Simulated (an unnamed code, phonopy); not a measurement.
## RbBr: free energy at 0 K against volume, fitted and tested on a withheld row

The database entry behind the starting cell differs from later determinations by our own check (about 0.5 % short), so it need not match the best structure at ambient conditions.

System: RbBr, 1 Rb and 1 Br in the cell, space group Fm-3m. From the study “Quasi-harmonic thermodynamics of RbBr (Fm-3m)”.

Method: DFT LDA, scalar-relativistic, plane waves, PAW (unnamed code).

Results; the value marked ? is withheld:

| volume (Å³/atom) | free energy at 0 K (meV/atom) |
| --- | --- |
| 37.065 | 0.83 |
| 37.623 | 0.95 |
| 38.358 | ? |
| 39.021 | 4.96 |
| 39.696 | 8.55 |

Q: What free energy at 0 K should the row at volume = 38.358 Å³/atom hold? Fit a suitable law to the other rows.

**Law.** Energy against volume follows the Birch–Murnaghan form, which is a polynomial in the Eulerian strain: second order (which fixes B′ at 4), a parabola in t = (V/38.358)^(−2/3) − 1. In symbols, E = c0 + c1 t + c2 t², with free energy at 0 K in meV/atom.

**Fit.** Least squares on 4 rows gives c0 = 2.4414, c1 = -171.303 and c2 = 4387.29.

| volume (Å³/atom) | t | computed | fit | computed − fit |
| --- | --- | --- | --- | --- |
| 37.065 | 0.023123 | 0.83 | 0.826 | 0.004 |
| 37.623 | 0.012982 | 0.95 | 0.957 | -0.007 |
| 39.021 | -0.01136 | 4.96 | 4.953 | 0.007 |
| 39.696 | -0.022599 | 8.55 | 8.553 | -0.003 |

The slope vanishes at t = 0.01952, so the minimum lies at V = 38.358 × (1 + t)^(−3/2) = 37.26 Å³/atom. There B = V d²E/dV² = (4/9)(1 + t)² (d²E/dt²) / V = 17.4 GPa.

**Prediction.** At volume = 38.358 Å³/atom, t = 0, so the law predicts 2.441 meV/atom. The computed value is 2.44 meV/atom, within one unit of its last digit of the prediction. The row lies between fitted rows, so this is an interpolation.

Wall times in the study that this comes from, which may hold more runs than are used here (unnamed code, LDA, RbBr, 2 atoms), all on 4 threads of Arm Neoverse V1, shared host:

| run | k-mesh | cutoff | q-mesh | wall time |
| --- | --- | --- | --- | --- |
| SCF | 4×4×4 | 420 eV | – | 0.89 s |
| cell relaxation | 6×6×6 | 420 eV | – | 2.1 s |
| cell relaxation | 8×8×8 | 420 eV | – | 2.2 s |
| cell relaxation | 8×8×8 | 550 eV | – | 1.6 s |
| DFPT phonons and thermal expansion | 8×8×8 | 550 eV | 4×4×4 | 17 min |
| DFPT phonons and thermal expansion | 12×12×12 | 487.2 eV | 4×4×4 | 39 min |

[Hosts, paths, dates, database ids (printed as entryN), source tags and the programs' standing remarks are cut or masked in the printed files.]

[A step with changed settings may run another functional than the one named; its input shows which.]
